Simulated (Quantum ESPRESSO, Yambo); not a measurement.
InF3 (R-3c), treated twice.

It takes space group R-3c (No. 167, trigonal). Conventional cell: a = 5.204 Å, b = 5.204 Å, c = 14.723 Å, α = 90.00°, β = 90.00°, γ = 120.00°. Nearest to In lie 6 F at 2.08 Å. Nearest to F lie 2 In at 2.08 Å. Farther neighbours and most contacts between anions are not listed.

```cif
data_structure
_symmetry_space_group_name_H-M 'P 1'
_symmetry_Int_Tables_number 1
_cell_length_a 5.7543
_cell_length_b 5.7543
_cell_length_c 5.7543
_cell_angle_alpha 53.771
_cell_angle_beta 53.771
_cell_angle_gamma 53.771
_cell_volume 115.11
loop_
_atom_site_label
_atom_site_type_symbol
_atom_site_fract_x
_atom_site_fract_y
_atom_site_fract_z
_atom_site_occupancy
In1 In 0.50000 0.50000 0.50000 1
In2 In 0.00000 0.00000 0.00000 1
F3 F 0.39571 0.75000 0.10429 1
F4 F 0.75000 0.10429 0.39571 1
F5 F 0.89571 0.60429 0.25000 1
F6 F 0.25000 0.89571 0.60429 1
F7 F 0.60429 0.25000 0.89571 1
F8 F 0.10429 0.39571 0.75000 1
```

The cell and positions are those that the Materials Project relaxed with its own functionals (PBE, PBE+U or r2SCAN), kept fixed.

The first (Yambo, G0W0 on LDA, norm-conserving files, 4×4×4 mesh, 133 bands, screening to 95.2 eV, Godby-Needs plasmon pole) moved the gap on the mesh from 4.01 eV to 7.80 eV.

Question: What gap does the second give (Yambo, G0W0 on LDA, norm-conserving files, 4×4×4 mesh, 265 bands, screening to 149.7 eV, Godby-Needs plasmon pole)?

7.59 eV, that is −0.20 eV from the first. More bands and a higher cutoff deepen the correlation part, unequally for the two edges.

In the G0W0 run levels were corrected at 2 k points alone, so a gap called «on the mesh» is the least over those, and an edge elsewhere would be missed.

The many-body steps are scalar-relativistic: spin-orbit coupling is not in them.

Measured cost of this study's runs, whether or not they are used above (LDA, InF3, 8 atoms, cutoff 80 Ry), on shared hosts:

| program | run | k-mesh | bands | hardware | wall time |
| --- | --- | --- | --- | --- | --- |
| Quantum ESPRESSO's pw.x | SCF | 6×6×6 | – | 4 MPI ranks of Arm Neoverse V2 | 65 s |
| Quantum ESPRESSO's pw.x | states at fixed density | 4×4×4 | 265 | 4 MPI ranks of Arm Neoverse V2 | 92 s |

Each time is that of one step. Some steps read the files of earlier runs, which need not all be listed here.

[Paths, hosts, dates, memory and timing lines, banners, echoed tables and standing remarks are left out of the program output.]

[Logs are printed without paths, hosts, clocks, repeated set-up lines and the standing remarks that a program may print on its own settings, such as how far it seeks lower states.]

[Runs of the session that timed out or met a known fault of the program may be left out.]

[Hosts, paths, dates, database ids (printed as entryN), source tags and the programs' standing remarks are cut or masked in the printed files.]

[This study's Quantum ESPRESSO runs used version 7.5.]
